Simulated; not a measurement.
# SiO2: what the settings do to the optical spectrum

Aim: to see which settings the spectrum of SiO2 depends on, and what each costs.

Calculated with an electronic-structure code; DFT, PBE, plane-wave PAW, default files, scalar-relativistic, independent-particle optical response without local fields.

## (1) The structure

Symmetry: C2, No. 5, monoclinic system. Conventional cell: a = 8.515 Å, b = 4.917 Å, c = 5.407 Å, α = 90.00°, β = 90.00°, γ = 90.00°. Nearest to Si lie 4 O at 1.60 to 1.62 Å. Si has 4 O at 1.61 Å nearest. O has 2 Si at 1.61 to 1.62 Å nearest. O has 2 Si at 1.60 to 1.61 Å nearest. O has 2 Si at 1.61 Å nearest. Farther neighbours and most contacts between anions are not listed.

## (2) Spectrum

With the density converged, the vertical transitions are summed over the zone.

input.yaml reads:

```yaml
crystal:
  lattice:
    - [4.2573816869, -2.4585013378, 0.0]
    - [4.2573816869, 2.4585013378, 0.0]
    - [0.0, 0.0, 5.407]
  atoms:
    - { symbol: Si, position: [0.0, 0.5299, 0.8333] }
    - { symbol: Si, position: [0.52995, 0.47005, 0.5] }
    - { symbol: Si, position: [0.4701, 0.0, 0.1667] }
    - { symbol: O, position: [0.7321, 0.854, 0.9507] }
    - { symbol: O, position: [0.4139, 0.7329, 0.2853] }
    - { symbol: O, position: [0.146, 0.2679, 0.0493] }
    - { symbol: O, position: [0.5863, 0.1464, 0.3807] }
    - { symbol: O, position: [0.8536, 0.4137, 0.6193] }
    - { symbol: O, position: [0.2671, 0.5861, 0.7147] }
kpoints:
  mp_grid: { grid: [5, 5, 4] }
scf:
  occupations: { method: fixed }
hamiltonian:
  xc: pbe
  pseudopotentials: { kind: paw }
output:
  optics:
    e_range: [0, 14]
    de: 0.05
    sigma: 0.1
    nscf_kmesh: { grid: [6, 6, 4] }
    bands: { spectra_wanted_up_to: 14 }
```

Run with:

```console
> dft run input.yaml --threads 4 --pin off --max-ram 8192MiB --backend cpu --events-out ev --progress --plain --runs-dir out
```

Numbers of over 12 decimals in the logs are rounded to 6 here.

The program printed:

```text
[...]
Crystal: 9 atoms, lattice volume = 113.188 Å³
Basis set: ecut = 420 eV, 2209 PW (Γ)
Bands: 33, of which v1, the nominal top of the filled ones, is band 24 counted from 1 (23 counted from 0)
[...]
Space group: C2 (ITA 5), of the structure as read, at distance tolerance 4.8e-5 Å
k-points: 33 of 100 (time reversal used)
[...]
preconditioner: auto → Resta (q_TF=auto, 2.365 Å⁻¹)  ε∞=3.0  [insulator: Δε(μ)=5.997 eV  Ē_g=17.037 eV  n_scr=22 (ndim 8)  ℏωp=24.2 eV  f_vac=0.113  ε∞_Penn≈3.0]
[...]
SCF 1 converged in 10 iterations: F = -5322.122128 eV  dr2 = 3.34e-13
[...]
SCF converged after 10 iterations
Free energy (F): -5322.122128 eV
[...]
Fermi energy:    2.525380 eV
[...]
(head of the table of spectra)
# eps_inf(xx yy zz) = 2.560818 2.562423 2.576286
# eps_inf_bands = all
# eps_inf_summed_bands(xx yy zz) = 2.440747 2.442437 2.457282
# eps_inf_completed(xx yy zz) = 2.560818 2.562423 2.576286
# k_sum = mesh_cells
# eps2_relative_error = 0.0012
# eps_inf_relative_error = 0.0053
# f_sum_n_eff(xx yy zz) = 25.298454 25.301837 25.347774 of n_electrons = 48.000000
# f_sum_n_eff_momentum_only(xx yy zz) = 27.541768 27.546827 27.616159
# n_bands = 57
# n_bands_set_by = photon_energy
# valid_up_to_ev = 22.467493
# evaluated_top_ev = 44.950000
# all_electron_strengths = true
# band_completion = completed
# lanczos_steps = 7
# wanted_up_to_ev = 14.000000
# change_inside_cells = 0.0003 (estimated)
```

Elapsed: 35 s, on 4 threads of Intel Xeon Platinum 8488C (Sapphire Rapids), shared host; peak memory 1.6 GiB; 2.3 min of CPU time.

Numbers from this step:

| Property | Result |
| --- | --- |
| electronic dielectric constant ε∞, mean over x, y and z (by symmetry where fewer were run) | 2.567 |
| absorption onset, first axis (α over 10⁴ cm⁻¹, or the direct gap if that lies higher) | 7.372 eV |
| main peak of Im epsilon, first axis | 10.30 eV |
| least direct gap on the mesh | 6.304 eV |
| bands summed | 57 |
| spectra valid up to | 22.47 eV |
| program's estimate of the k-sum error in Im epsilon | 0.12 % |
| electrons in the f-sum | 25.30 |

The Im ε has structure finer than the step of the table below, so its rows give means over 0.5 eV, whole bins alone (the curve runs from 0 to 14 eV). Peaks (eV: height): E ∥ x 10.30: 3.92, 12.30: 2.79; E ∥ y 10.30: 3.88, 12.30: 2.80; E ∥ z 9.90: 3.64, 10.90: 3.05, 11.85: 3.33, 12.90: 2.81.

Im ε against photon energy; means over each step:

```
photon energy (eV)    E ∥ x    E ∥ y    E ∥ z
               6.0   2.4e-5   3.7e-5        0
               6.5  0.00239  0.00283   7.2e-4
               7.0   0.0145   0.0163  0.00661
               7.5    0.194    0.193    0.199
               8.0    0.591    0.591    0.621
               8.5    0.867    0.871    0.921
               9.0     1.32     1.34     1.57
               9.5     2.41     2.42     3.39
              10.0     3.27     3.25     3.35
              10.5     3.52     3.54     2.39
              11.0     2.90     2.95     2.68
              11.5     2.39     2.38     2.25
              12.0     2.54     2.53     2.81
              12.5     2.57     2.59     2.32
              13.0     2.26     2.26     2.57
              13.5     2.30     2.30     1.99
```

## (3) Functional LDA

The cell stays as it is, so only the potential changes with the functional.

This step: DFT, LDA, plane-wave PAW, default files, scalar-relativistic, independent-particle optical response without local fields.

input.yaml: that of step 2 with these lines changed.

```diff
@@ -20,3 +20,3 @@
 hamiltonian:
-  xc: pbe
+  xc: lda
   pseudopotentials: { kind: paw }
```

The program printed:

```text
[...]
Crystal: 9 atoms, lattice volume = 113.188 Å³
Basis set: ecut = 420 eV, 2209 PW (Γ)
Bands: 33, of which v1, the nominal top of the filled ones, is band 24 counted from 1 (23 counted from 0)
[...]
k-points: 33 of 100 (time reversal used)
[...]
SCF 1 converged in 11 iterations: F = -5168.149461 eV  dr2 = 5.77e-13
[...]
SCF converged after 11 iterations
Free energy (F): -5168.149461 eV
[...]
Fermi energy:    2.184521 eV
[...]
(head of the table of spectra)
# eps_inf(xx yy zz) = 2.624315 2.625892 2.640298
# eps_inf_bands = all
# eps_inf_summed_bands(xx yy zz) = 2.503143 2.504822 2.520647
# eps_inf_completed(xx yy zz) = 2.624315 2.625892 2.640298
# k_sum = mesh_cells
# eps2_relative_error = 0.0011
# eps_inf_relative_error = 0.0053
# f_sum_n_eff(xx yy zz) = 25.234954 25.238170 25.305749 of n_electrons = 48.000000
# f_sum_n_eff_momentum_only(xx yy zz) = 27.671188 27.676123 27.769303
# n_bands = 57
# n_bands_set_by = photon_energy
# valid_up_to_ev = 22.108574
# evaluated_top_ev = 44.350000
# all_electron_strengths = true
# band_completion = completed
# lanczos_steps = 7
# wanted_up_to_ev = 14.000000
# change_inside_cells = 0.0004 (estimated)
```

The job ended after 35 s (4 threads; peak memory 1.6 GiB).

Read-outs, printed or worked out from the files:

* electronic dielectric constant ε∞, mean over x, y and z (by symmetry where fewer were run): 2.630
* absorption onset, first axis (α over 10⁴ cm⁻¹, or the direct gap if that lies higher): 7.150 eV
* main peak of Im epsilon, first axis: 10.05 eV
* least direct gap on the mesh: 6.069 eV
* spectra valid up to: 22.11 eV
* program's estimate of the k-sum error in Im epsilon: 0.11 %
* electrons in the f-sum: 25.23

The runs together, line E ∥ x. The Im ε, E ∥ x by photon energy; read off at these points:

| photon energy (eV) | base run | functional LDA |
| --- | --- | --- |
| 6.00 | 0 | 2.4e-4 |
| 6.50 | 0.00243 | 0.00473 |
| 7.00 | 0.0126 | 0.0315 |
| 7.50 | 0.168 | 0.433 |
| 8.00 | 0.594 | 0.742 |
| 8.50 | 0.862 | 1.03 |
| 9.00 | 1.28 | 1.97 |
| 9.50 | 2.44 | 2.77 |
| 10.00 | 3.32 | 4.11 |
| 10.30 | 3.92 | 3.54 |
| 10.50 | 3.39 | 3.33 |
| 11.00 | 2.97 | 2.54 |
| 11.50 | 2.43 | 2.32 |
| 12.00 | 2.70 | 2.84 |
| 12.30 | 2.79 | 2.53 |
| 12.50 | 2.55 | 2.52 |
| 13.00 | 2.21 | 2.22 |
| 13.50 | 2.37 | 2.25 |
| 14.00 | 2.14 | 2.47 |

ε∞ goes from 2.57 to 2.63, the least direct gap goes from 6.30 to 6.07 eV, the onset goes from 7.37 to 7.15 eV and the main peak goes from 10.3 to 10.0 eV, at about the same cost.

## (4) Functional r2SCAN

Against step 2, at the same geometry, the functional and the cutoff change.

One rung up from the GGA: a meta-GGA.

This step: DFT, r2SCAN, plane-wave PAW, default files, scalar-relativistic, independent-particle optical response without local fields.

input.yaml: that of step 3 with these lines changed.

```diff
@@ -20,3 +20,3 @@
 hamiltonian:
-  xc: lda
+  xc: r2scan
   pseudopotentials: { kind: paw }
```

Total energies of two functionals don't compare. The cutoff isn't typed and follows the default for these files.

The program printed:

```text
[...]
Crystal: 9 atoms, lattice volume = 113.188 Å³
Basis set: ecut = 500 eV, 2869 PW (Γ), exchange–correlation on 144×144×160 points (64 copies of the dense FFT grid, shifted against one another)
Bands: 33, of which v1, the nominal top of the filled ones, is band 24 counted from 1 (23 counted from 0)
[...]
k-points: 33 of 100 (time reversal used)
[...]
SCF 1 converged in 11 iterations: F = -5340.283847 eV  dr2 = 5.47e-13
[...]
SCF converged after 11 iterations
Free energy (F): -5340.283847 eV
[...]
Fermi energy:    2.060058 eV
[...]
(head of the table of spectra)
# eps_inf(xx yy zz) = 2.411975 2.413294 2.424999
# eps_inf_bands = all
# eps_inf_summed_bands(xx yy zz) = 2.292676 2.294098 2.306852
# eps_inf_completed(xx yy zz) = 2.411975 2.413294 2.424999
# k_sum = mesh_cells
# eps2_relative_error = 0.0011
# eps_inf_relative_error = 0.0049
# f_sum_n_eff(xx yy zz) = 26.238312 26.242294 26.295463 of n_electrons = 48.000000
# f_sum_n_eff_momentum_only(xx yy zz) = 26.042357 26.047400 26.124573
# n_bands = 57
# n_bands_set_by = photon_energy
# valid_up_to_ev = 23.727671
# evaluated_top_ev = 47.250000
# all_electron_strengths = true
# band_completion = completed
# lanczos_steps = 8
# wanted_up_to_ev = 14.000000
# change_inside_cells = 0.0003 (estimated)
```

Elapsed: 54 s, on 4 threads; peak memory 1.9 GiB; 3.5 min of CPU time.

This step gave:

| Quantity | Value |
| --- | --- |
| electronic dielectric constant ε∞, mean over x, y and z (by symmetry where fewer were run) | 2.417 |
| absorption onset, first axis (α over 10⁴ cm⁻¹, or the direct gap if that lies higher) | 8.055 eV |
| main peak of Im epsilon, first axis | 11.14 eV |
| least direct gap on the mesh | 6.952 eV |
| spectra valid up to | 23.73 eV |
| electrons in the f-sum | 26.24 |

The runs together, line E ∥ x. Table of Im ε, E ∥ x by photon energy; read off at these points:

```csv
photon energy (eV),base run,functional r2SCAN
6.00,0,0
6.50,0.00243,0
7.00,0.0126,9.3e-4
7.50,0.168,0.00468
8.00,0.594,0.0316
8.50,0.862,0.434
9.00,1.28,0.670
9.50,2.44,0.892
10.00,3.32,1.39
10.30,3.92,1.91
10.50,3.39,2.21
11.00,2.97,3.51
11.15,2.56,3.64
11.50,2.43,3.07
12.00,2.70,2.63
12.30,2.79,2.35
12.50,2.55,2.23
13.00,2.21,2.41
13.50,2.37,2.16
14.00,2.14,1.99
```

ε∞ goes from 2.57 to 2.42, the least direct gap goes from 6.30 to 6.95 eV, the onset goes from 7.37 to 8.05 eV and the main peak goes from 10.3 to 11.1 eV, at 1.5 times the base run's time.

## (5) Static response with local fields, r2SCAN

A static field by perturbation theory: the induced potential is included, and the Born charges come with it.

This step: DFT, r2SCAN, plane-wave PAW, default files, scalar-relativistic, static field response by perturbation theory with local fields.

input.yaml: that of step 4 with these lines changed.

```diff
@@ -22,8 +22,2 @@
   pseudopotentials: { kind: paw }
-output:
-  optics:
-    e_range: [0, 14]
-    de: 0.05
-    sigma: 0.1
-    nscf_kmesh: { grid: [6, 6, 4] }
-    bands: { spectra_wanted_up_to: 14 }
+dielectric: {}
```

The program printed:

```text
[...]
Crystal: 9 atoms, lattice volume = 113.188 Å³
Basis set: ecut = 500 eV, 2869 PW (Γ), exchange–correlation on 144×144×160 points (64 copies of the dense FFT grid, shifted against one another)
Bands: 33, of which v1, the nominal top of the filled ones, is band 24 counted from 1 (23 counted from 0)
[...]
k-points: 51 of 100 (irreducible under 1 space group operation, time reversal used)
[...]
SCF 1 converged in 10 iterations: F = -5340.283847 eV  dr2 = 1.65e-11
[...]
DFPT response loops at Γ: preconditioner auto → none (the input reference at scf.mixing.eps_inf says where Resta's filter doesn't serve); β = 0.50; Broyden in place of MSR1
SCF converged after 10 iterations
Free energy (F): -5340.283847 eV
[...]
Fermi energy:    2.060059 eV
[...]
ε∞ (high-frequency dielectric tensor):
[...]
```

Elapsed: 54 s, on 4 threads; peak memory 1.8 GiB; 3.5 min of CPU time.

Read-outs, printed or worked out from the files:

```
electronic dielectric constant ε∞, mean over x, y and z (by symmetry where fewer were run) : 2.376
```

ε∞ with local fields:

```
2.37 0.00 0.00
0.00 2.37 0.00
0.00 0.00 2.39
```

Diagonal elements. Born, by row:

| atom | Z*xx (e) | Z*yy (e) | Z*zz (e) |
| --- | --- | --- | --- |
| Si1 | 3.179 | 3.497 | 3.447 |
| Si2 | 3.658 | 3.022 | 3.455 |
| Si3 | 3.179 | 3.497 | 3.447 |
| O4 | -1.084 | -2.254 | -1.723 |
| O5 | -1.918 | -1.422 | -1.725 |
| O6 | -1.084 | -2.254 | -1.723 |
| O7 | -2.007 | -1.332 | -1.727 |
| O8 | -2.007 | -1.332 | -1.727 |
| O9 | -1.918 | -1.422 | -1.725 |

The principal values of the ε∞ with local fields are 2.37, 2.37 and 2.39.

## (6) The ladder

Missteps, static runs and runs along another axis are left out of this table.

Times are for 4 threads of Intel Xeon Platinum 8488C (Sapphire Rapids), shared host. Results by setting:

```
no.                run  electronic dielectric constant ε∞, mean over x, y and z (by symmetry where fewer were run)  least direct gap on the mesh (eV)  absorption onset, first axis (α over 10⁴ cm⁻¹, or the direct gap if that lies higher) (eV)  main peak of Im epsilon, first axis (eV)  time  memory (GiB)
  1           spectrum                                                                                       2.567                              6.304                                                                                       7.372                                     10.30  35 s           1.6
  2     functional LDA                                                                                       2.630                              6.069                                                                                       7.150                                     10.05  35 s           1.6
  3  functional r2SCAN                                                                                       2.417                              6.952                                                                                       8.055                                     11.14  54 s           1.9
```

## (7) Summary of results

```
electronic dielectric constant ε∞, mean over x, y and z (by symmetry where fewer were run) (independent particles)                     : 2.57
absorption onset, first axis (α over 10⁴ cm⁻¹, or the direct gap if that lies higher)                                                  : 7.37 eV
main peak of Im epsilon, first axis                                                                                                    : 10.3 eV
electronic dielectric constant ε∞, mean over x, y and z (by symmetry where fewer were run) (static response with local fields, r2SCAN) : 2.38
```

What this shows: ε∞ moves most in “functional r2SCAN” (-6 %) and “functional LDA” (+2 %). The absorption coefficient passes 10⁴ cm⁻¹ only at 7.37 eV, 1.07 eV above the least direct gap: the lowest transitions are weak or forbidden for this polarisation, or few states take part. Across the runs of step 6 the electronic dielectric constant ε∞, mean over x, y and z (by symmetry where fewer were run) runs from 2.42 (functional r2SCAN) to 2.63 (functional LDA), while the wall time spans a factor of 1.5. In the base spectrum excitons and phonon-assisted transitions are missing, and so are local fields; PBE gaps are as a rule too small, which pulls the onset down and ε∞ up. In the base run ε includes the program's bounded estimate of what the bands above those summed add.

[Logs are printed without paths, hosts, clocks, repeated set-up lines and the standing remarks that a program may print on its own settings, such as how far it seeks lower states.]

[Hosts, paths, dates, database ids (printed as entryN), source tags and the programs' standing remarks are cut or masked in the printed files.]
